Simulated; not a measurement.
# CaSi3Ir: which magnetic order is lowest

Does CaSi3Ir prefer parallel or opposed moments?

Program: an electronic-structure code. Level of theory: PBEsol; plane-wave spin-polarised DFT, collinear, default PAW files, self-consistent single point. Results are calculated unless marked as measured.

**1. The structure**

Symmetry: I4mm, No. 107, tetragonal system. The conventional cell has a = 4.189 Å, b = 4.189 Å, c = 9.887 Å, α = 90.00°, β = 90.00°, γ = 90.00°. Nearest to Ca lie 12 Si at 3.10 to 3.31 Å and 4 Ir at 3.30 Å. Nearest to Si lie 1 Ir at 2.35 Å and 4 Si at 2.57 Å and 4 Ca at 3.10 Å. Si has 2 Ir at 2.37 Å and 6 Si at 2.57 to 2.96 Å and 4 Ca at 3.17 to 3.31 Å nearest. Nearest to Ir lie 5 Si at 2.35 to 2.37 Å and 4 Ca at 3.30 Å. Farther neighbours are not listed.

Coordinates:

```cif
data_structure
_symmetry_space_group_name_H-M 'P 1'
_symmetry_Int_Tables_number 1
_cell_length_a 5.7628
_cell_length_b 5.7628
_cell_length_c 5.7628
_cell_angle_alpha 137.375
_cell_angle_beta 137.375
_cell_angle_gamma 61.861
_cell_volume 86.74
loop_
_atom_site_label
_atom_site_type_symbol
_atom_site_fract_x
_atom_site_fract_y
_atom_site_fract_z
_atom_site_occupancy
Ca1 Ca 0.99997 0.99997 0.00000 1
Si2 Si 0.40895 0.40895 0.00000 1
Si3 Si 0.25904 0.75904 0.50000 1
Si4 Si 0.75904 0.25904 0.50000 1
Ir5 Ir 0.64712 0.64712 0.00000 1
```

**2. Start 1: ferro +**

The first start has every moment pointing the same way.

File input.yaml:

```yaml
crystal:
  lattice:
    - [-2.0945033, 2.0945033, 4.94328244]
    - [2.0945033, -2.0945033, 4.94328244]
    - [2.0945033, 2.0945033, -4.94328244]
  atoms:
    - { symbol: Ca, position: [0.99997465, 0.99997465, 0.0] }
    - { symbol: Si, position: [0.40895194, 0.40895194, 0.0] }
    - { symbol: Si, position: [0.25904259, 0.75904259, 0.5] }
    - { symbol: Si, position: [0.75904259, 0.25904259, 0.5] }
    - { symbol: Ir, position: [0.64711824, 0.64711824, 0.0], spin: 1.0 }
magnetization:
  spin_polarized: true
kpoints:
  mp_grid: { grid: [12, 12, 12] }
hamiltonian:
  xc: pbesol
scf:
  occupations: { method: fermi_dirac, width: 0.1 }
  lower_state_search: "off"
checkpoint:
  write: ground.run
  compress: false
  write_wavefunctions: false
  write_every: 100000
```

Launch:

```bash
$ dft run input.yaml --threads 8 --pin off --max-ram 15360MiB --backend cpu --events-out ev --progress --plain --runs-dir out
```

Numbers of over 12 decimals in the logs are rounded to 6 here.

Log:

```text
Engine: dft, x86_64-unknown-linux-gnu
Pseudopotentials: kind: paw
Pseudopotential: Ca, paw, valence charge 10, recommended cutoff 420 eV (normal), Ca.paw
Pseudopotential: Si, paw, valence charge 4, recommended cutoff 420 eV (normal), Si.paw
Pseudopotential: Ir, paw, valence charge 17, recommended cutoff 420 eV (normal), Ir.paw
Functional definition: PBEsol
  exchange = pbesol_x
  correlation = pbesol_c
Crystal: 5 atoms, lattice volume = 86.744 Å³
Basis set: ecut = 420 eV, 1661 PW (Γ)
Bands: 25, of which v1, the nominal top of the filled ones, is band 20 counted from 1 (19 counted from 0)
Symmetry: 8 space group operations
Space group: I4mm (ITA 107), of the structure as read, at distance tolerance 4.4e-5 Å
Magnetic group: BNS 107.227 (UNI 887), of the structure as read, at distance tolerance 4.4e-5 Å
k-points: 163 of 1728 (time reversal used)
Non-local potential: Ca, projectors of the file, l = 0: 3, l = 1: 2, l = 2: 2
Non-local potential: Si, projectors of the file, l = 0: 2, l = 1: 2, l = 2: 2
Non-local potential: Ir, projectors of the file, l = 0: 3, l = 1: 2, l = 2: 2, l = 3: 1
PAW form: soft (Blöchl's): semilocal exchange-correlation on the pseudo side does not see the compensation charge
PAW frozen core: Ca, regenerated for the run's functional, and the local potential with it (the file was generated under x = pbe(κ = 0.804, μ = 0.219515), c = pbe(β = 0.066725))
PAW frozen core: Si, regenerated for the run's functional, and the local potential with it (the file was generated under x = pbe(κ = 0.804, μ = 0.219515), c = pbe(β = 0.066725))
PAW frozen core: Ir, regenerated for the run's functional, and the local potential with it (the file was generated under x = pbe(κ = 0.804, μ = 0.219515), c = pbe(β = 0.066725))
PAW one-centre angular grid: Ca, 110 points (default); XC on 64 Gauss nodes
PAW one-centre angular grid: Si, 110 points (default); XC on 64 Gauss nodes
PAW one-centre angular grid: Ir, 590 points (default); XC on 64 Gauss nodes
Initial density: superposition of atomic densities (chi_scale 0.1, normalization cell, long waves kept (reshape's long-wave potential 0.00 eV rms))
Starting moments: Σ|m| = 1 μB on 1 of 5 sites
Initial wavefunctions: pseudopotential atomic-orbital guess
Functional: x = pbesol(κ = 0.804, μ = 0.123457), c = pbesol(β = 0.046)
SCF iter   1: F=—  HF=-15462.743248 eV  |F-HF|=—  |Δ(HF+E_count)|=         —  Δρ=6.04e-2 (↑6.04e-2 ↓2.92e-2)  dr2=1.18e1  dr2_m=3.29e-1  M=0.175 μB ∫|m|=0.278 μB  β_m=0.30  ethr=3.10e-3  ⟨swp⟩=7.6  Hψ=44858  notcnv=0
preconditioner: auto → Kerker (q_TF=auto, 2.388 Å⁻¹)  [metal: Δε(μ)=0.003 eV  Ē_g=6.448 eV  σ=0.100 eV  W_gap=0.01  n_scr=14 (ndim 8)  ℏωp=19.1 eV  f_vac=0.000  D(μ)=2.02/eV (n_scr^D=10)]
spin=Collinear: Kerker preconditioning applied to the charge; magnetization (m = ρ↑ − ρ↓) channel mixes plain (no charge-response kernel on spin).
SCF iter   2: F=—  HF=-15461.103761 eV  |F-HF|=—  |Δ(HF+E_count)|=    1.64e0  Δρ=2.96e-2 (↑2.96e-2 ↓1.60e-2)  dr2=1.94e0  dr2_m=1.95e-1  M=0.102 μB ∫|m|=0.184 μB  β_m=0.30  ethr=3.10e-3  ⟨swp⟩=3.6  Hψ=19634  notcnv=0
SCF iter   3: F=—  HF=-15460.789276 eV  |F-HF|=—  |Δ(HF+E_count)|=   3.14e-1  Δρ=1.53e-2 (↑1.41e-2 ↓1.53e-2)  dr2=4.60e-1  dr2_m=1.11e-1  M=0.068 μB ∫|m|=0.131 μB  β_m=0.30  ethr=3.10e-3  ⟨swp⟩=3.1  Hψ=13589  notcnv=0
SCF iter   4: F=—  HF=-15460.682785 eV  |F-HF|=—  |Δ(HF+E_count)|=   1.06e-1  Δρ=1.05e-2 (↑7.73e-3 ↓1.05e-2)  dr2=2.79e-2  dr2_m=6.12e-2  M=0.052 μB ∫|m|=0.102 μB  β_m=0.30  ethr=1.18e-3  ⟨swp⟩=4.0  Hψ=18507  notcnv=0  defer=2
SCF iter   5: F=—  HF=-15460.685628 eV  |F-HF|=—  |Δ(HF+E_count)|=   2.84e-3  Δρ=6.81e-3 (↑6.81e-3 ↓6.61e-3)  dr2=7.70e-3  dr2_m=3.39e-2  M=0.039 μB ∫|m|=0.081 μB  β_m=0.30  ethr=7.15e-5  ⟨swp⟩=2.4  Hψ=13028  notcnv=0  defer=2
SCF iter   6: F=—  HF=-15460.689165 eV  |F-HF|=—  |Δ(HF+E_count)|=   3.54e-3  Δρ=5.08e-3 (↑5.08e-3 ↓4.71e-3)  dr2=1.14e-3  dr2_m=1.89e-2  M=0.029 μB ∫|m|=0.063 μB  β_m=0.30  ethr=1.97e-5  ⟨swp⟩=2.0  Hψ=14763  notcnv=0  defer=2
SCF iter   7: F=—  HF=-15460.691661 eV  |F-HF|=—  |Δ(HF+E_count)|=   2.50e-3  Δρ=3.69e-3 (↑3.64e-3 ↓3.69e-3)  dr2=3.09e-4  dr2_m=1.06e-2  M=0.021 μB ∫|m|=0.049 μB  β_m=0.30  ethr=2.93e-6  ⟨swp⟩=2.5  Hψ=12907  notcnv=0  defer=2
Mixer restart at iter 7: flushing history
spin-set hold released at iteration 7 (site moments contracting): the magnetisation degrees of freedom join the quasi-Newton model from the next iteration; the mixer history was flushed
SCF iter   8: F=—  HF=-15460.693211 eV  |F-HF|=—  |Δ(HF+E_count)|=   1.55e-3  Δρ=2.76e-3 (↑2.74e-3 ↓2.76e-3)  dr2=1.97e-4  dr2_m=5.97e-3  M=0.016 μB ∫|m|=0.039 μB  β_m=0.65  ethr=7.91e-7  ⟨swp⟩=2.0  Hψ=10564  notcnv=0  defer=2
SCF iter   9: F=—  HF=-15460.695352 eV  |F-HF|=—  |Δ(HF+E_count)|=   2.14e-3  Δρ=1.17e-4 (↑1.13e-4 ↓1.17e-4)  dr2=1.33e-5  dr2_m=9.03e-6  M=-0.000 μB ∫|m|=0.004 μB  β_m=0.82  ethr=5.06e-7  ⟨swp⟩=3.1  Hψ=17151  notcnv=0  defer=2
SCF iter  10: F=—  HF=-15460.695366 eV  |F-HF|=—  |Δ(HF+E_count)|=   1.46e-5  Δρ=4.15e-5 (↑4.15e-5 ↓3.72e-5)  dr2=4.10e-6  dr2_m=8.66e-7  M=-0.000 μB ∫|m|=0.001 μB  β_m=0.91  ethr=3.42e-8  ⟨swp⟩=2.0  Hψ=11763  notcnv=0  defer=2
SCF iter  11: F=—  HF=-15460.695367 eV  |F-HF|=—  |Δ(HF+E_count)|=   7.67e-7  Δρ=1.29e-5 (↑1.29e-5 ↓1.03e-5)  dr2=8.69e-7  dr2_m=5.26e-9  M=-0.000 μB ∫|m|=0.000 μB  β_m=0.89  ethr=1.05e-8  ⟨swp⟩=2.2  Hψ=12530  notcnv=0  defer=2
SCF iter  12: F=—  HF=-15460.695367 eV  |F-HF|=—  |Δ(HF+E_count)|=   1.19e-7  Δρ=8.14e-6 (↑4.87e-6 ↓8.14e-6)  dr2=2.64e-7  dr2_m=7.32e-9  M=-0.000 μB ∫|m|=0.000 μB  β_m=0.87  ethr=2.23e-9  ⟨swp⟩=2.0  Hψ=11035  notcnv=0  defer=2
iter 13 did not close the SCF: its close was put off for a magnetic moment that had not settled (scf_convergence_deferred on its scf_iter line)
SCF iter  13: F=-15460.695367 eV  HF=-15460.695367 eV  |F-HF|=1.52e-8  |Δ(HF+E_count)|=   3.22e-8  Δρ=2.70e-6 (↑1.48e-6 ↓2.70e-6)  dr2=2.21e-8  dr2_m=1.46e-9  M=-0.000 μB ∫|m|=0.000 μB  β_m=0.87  ethr=2.56e-10  ⟨swp⟩=2.1  Hψ=15677  notcnv=0
iter 14 did not close the SCF: its close was put off for a magnetic moment that had not settled (scf_convergence_deferred on its scf_iter line)
SCF iter  14: F=-15460.695367 eV  HF=-15460.695367 eV  |F-HF|=2.07e-10  |Δ(HF+E_count)|=   3.29e-9  Δρ=4.53e-7 (↑3.41e-7 ↓4.53e-7)  dr2=4.96e-10  dr2_m=7.24e-11  M=0.000 μB ∫|m|=0.000 μB  β_m=0.93  ethr=5.68e-11  ⟨swp⟩=1.0  Hψ=22532  notcnv=0
SCF iter  15: F=-15460.695367 eV  HF=-15460.695367 eV  |F-HF|=1.09e-11  |Δ(HF+E_count)|=  7.28e-12  Δρ=7.05e-8 (↑5.92e-8 ↓7.05e-8)  dr2=2.01e-11  dr2_m=5.00e-13  M=0.000 μB ∫|m|=0.000 μB  ethr=1.27e-12  ⟨swp⟩=1.0  Hψ=22326  notcnv=0
WARN: the starting moments were not kept: the SCF closed with an absolute magnetisation of 1.2e-6 μB, where they sum to 1 μB in size (1 site). That is at most 0.1 of that sum. Measured as dr2_m measures the in/out step, that magnetisation stands 9.5e-14 eV from none, at or under the dr2_threshold of 1.0e-7 eV: it is no larger than a step whose dr2_m would equal this threshold. The system may hold no moment; this SCF  [...]
SCF 1 converged in 15 iterations: F = -15460.695367 eV  dr2 = 2.01e-11
  greatest PAW one-centre occupation: 1.000 electrons in one spin orbital (limit 2), on the Ir atom at site 4 (counted from 0), in its partial waves of l = 0
SCF converged after 15 iterations
Magnetization: 0.0000 μB (19.5000 up, 19.5000 down)
Absolute magnetization: 0.0000 μB (∫|ρ↑−ρ↓|, with the PAW one-centre terms)
Spin contamination: 0.0000 ħ² per cell (⟨S²⟩ above its minimum at these occupations)
Per-site moments (μB) at R_I (Å): [(7.295595748843656e-8, 1.277000), (1.6498300537715665e-7, 0.971292), (1.5807097969270254e-9, 0.977145), (1.5807096648969015e-9, 0.977145), (-2.740482360210723e-7, 0.971292)]
Free energy (F): -15460.695367 eV
Harris-Foulkes:  -15460.695367 eV  (|F-HF|=1.09e-11)
Internal energy: -15460.635912 eV  (E = F + TS)
E sigma→0 (E₀):  -15460.665640 eV
Entropy (-TS):   -0.059455 eV (-11.891 meV/atom)
Fermi energy:    11.465435 eV
--- Per-component energies (eV) ---
  E_band       = -341.532386
  E_kinetic    = 1028.114791
  E_local      = -2940.461302  (includes V_loc(G=0)·N_el)
  E_nonlocal   = 216.821243
  E_hartree    = 1138.139052
  E_xc         = -570.194596
  E_vxc        = -615.543793  (∫ρ·V_xc dr)
  E_paw        = -11421.941965  (= ΣΔE_a)
  E_vpaw       = -306.741714  (= ΣTr[D̂ρ^β])
  E_aug_tail   = 0.000076  (compensation charges beyond the density's cutoff)
  E_ewald      = -2911.591972
  E_core_change = 0.478761  (= ΣΔE_core)
  E_smearing   = -0.059455  (= −TS)
  E_closure    = 0.000000  (closes the sum)
  Σ components = -15460.695367   (vs F -15460.695367, Δ=0.00e0)
```

The job ended after 27 s (8 threads of Intel Xeon at 2.70GHz, shared host; peak memory 0.86 GiB; 2.9 min of CPU time).

The site moment vanishes on all atoms.

The run ends non-magnetic by the rule used here (no moment over 0.15 μB; the largest is 0.000).

**3. Start 2: antiferro q=(0,0,1/2) +−**

Wavevectors q are in fractions of the reciprocal vectors of the first cell as typed.

Opposed moments come next; the k mesh has the same density, so that energies compare.

The cell is doubled to 10 atoms to hold this order.

input.yaml, the sections that differ from step 2:

```yaml
crystal:
  lattice:
    - [-2.0945033, 2.0945033, 4.94328244]
    - [2.0945033, -2.0945033, 4.94328244]
    - [4.1890066, 4.1890066, -9.88656488]
  atoms:
    - { symbol: Ca, position: [0.99997465, 0.99997465, 0.0] }
    - { symbol: Ca, position: [0.99997465, 0.99997465, 0.5] }
    - { symbol: Si, position: [0.40895194, 0.40895194, 0.0] }
    - { symbol: Si, position: [0.40895194, 0.40895194, 0.5] }
    - { symbol: Si, position: [0.25904259, 0.75904259, 0.25] }
    - { symbol: Si, position: [0.25904259, 0.75904259, 0.75] }
    - { symbol: Si, position: [0.75904259, 0.25904259, 0.25] }
    - { symbol: Si, position: [0.75904259, 0.25904259, 0.75] }
    - { symbol: Ir, position: [0.64711824, 0.64711824, 0.0], spin: 1.0 }
    - { symbol: Ir, position: [0.64711824, 0.64711824, 0.5], spin: -1.0 }
kpoints:
  mp_grid: { grid: [12, 12, 6] }
# magnetization, hamiltonian, scf, checkpoint: as in step 2
```

Log:

```text
[...]
Crystal: 10 atoms, lattice volume = 173.487 Å³
Basis set: ecut = 420 eV, 3387 PW (Γ)
Bands: 50, of which v1, the nominal top of the filled ones, is band 39 counted from 1 (38 counted from 0)
Symmetry: 4 space group operations
[...]
k-points: 154 of 864 (time reversal used)
[...]
Starting moments: Σ|m| = 2 μB on 2 of 10 sites
Starting magnetic order: antiferromagnet; a translation exchanges its spin sublattices: spin-degenerate at every k-point
[...]
SCF iter   1: F=—  HF=-30925.484904 eV  |F-HF|=—  |Δ(HF+E_count)|=         —  Δρ=4.75e-2 (↑4.75e-2 ↓4.75e-2)  dr2=2.38e1  dr2_m=6.62e-1  M=0.000 μB ∫|m|=0.533 μB  β_m=0.30  ethr=3.10e-3  ⟨swp⟩=9.4  Hψ=37712  notcnv=0  defer=7
[...]
SCF iter  15: F=-30921.390734 eV  HF=-30921.390734 eV  |F-HF|=1.46e-11  |Δ(HF+E_count)|=  2.80e-10  Δρ=4.38e-8 (↑4.38e-8 ↓4.38e-8)  dr2=1.25e-11  dr2_m=8.33e-13  M=0.000 μB ∫|m|=0.000 μB  ethr=1.00e-12  ⟨swp⟩=1.0  Hψ=19370  notcnv=0
[...]
SCF 1 converged in 15 iterations: F = -30921.390734 eV  dr2 = 1.25e-11
[...]
SCF converged after 15 iterations
Magnetization: 0.0000 μB (39.0000 up, 39.0000 down)
Absolute magnetization: 0.0000 μB (∫|ρ↑−ρ↓|, with the PAW one-centre terms)
[...]
Per-site moments (μB) at R_I (Å): [(6.995098536048981e-8, 1.277000), (-6.995098536048985e-8, 1.277000), (3.384044689778838e-9, 0.971292), (-3.3840446897788465e-9, 0.971292), (-2.4410874328974183e-18, 0.977145), (2.441069844151753e-18, 0.977145), (-2.4359832462734897e-18, 0.977145), (2.43597320452855e-18, 0.977145), (-1.8657919759154655e-7, 0.971292), (1.8657919759154655e-7, 0.971292)]
Free energy (F): -30921.390734 eV
[...]
Internal energy: -30921.271825 eV  (E = F + TS)
E sigma→0 (E₀):  -30921.331279 eV
Entropy (-TS):   -0.118909 eV (-11.891 meV/atom)
Fermi energy:    11.465435 eV
[...]
```

Run time: 42 s. Hardware: 8 threads; peak memory 1.7 GiB.

The site moment vanishes on all atoms.

The run ends non-magnetic by the rule used here (no moment over 0.15 μB; the largest is 0.000).

**4. Summary of results**

```json
{
  "lowest state found": "non-magnetic",
  "starts that kept a moment": "0 of 2"
}
```

**Reading.** None of the 2 starts keeps a moment, so these runs find no magnetism at this level; orders in larger cells may still exist. The runs' energies spread over under 0.001 meV an atom.

To bear in mind: Only free energies at a smearing of 0.1 eV are compared; with states at the Fermi level the differences shift at zero width. Only 1 distinct collinear end states were compared; further patterns, canted and longer-period orders are not in the ranking. The cell is a computed entry of a database, at its computed volume; whether it is the phase that this substance takes at low temperature was not checked, so the results belong to this structure alone. The program's own search for lower states was off in the run that this rests on.

[Logs and program files are shortened in this print: banners, set-up blocks, solver, clock and traceback lines can be left out without a mark of their own.]

[Logs are printed without paths, hosts, clocks, repeated set-up lines and the standing remarks that a program may print on its own settings, such as how far it seeks lower states.]

[Hosts, paths, dates, database ids (printed as entryN), source tags and the programs' standing remarks are cut or masked in the printed files.]

[Where a cell is said to come from a database of computed structures, the database is the Materials Project.]
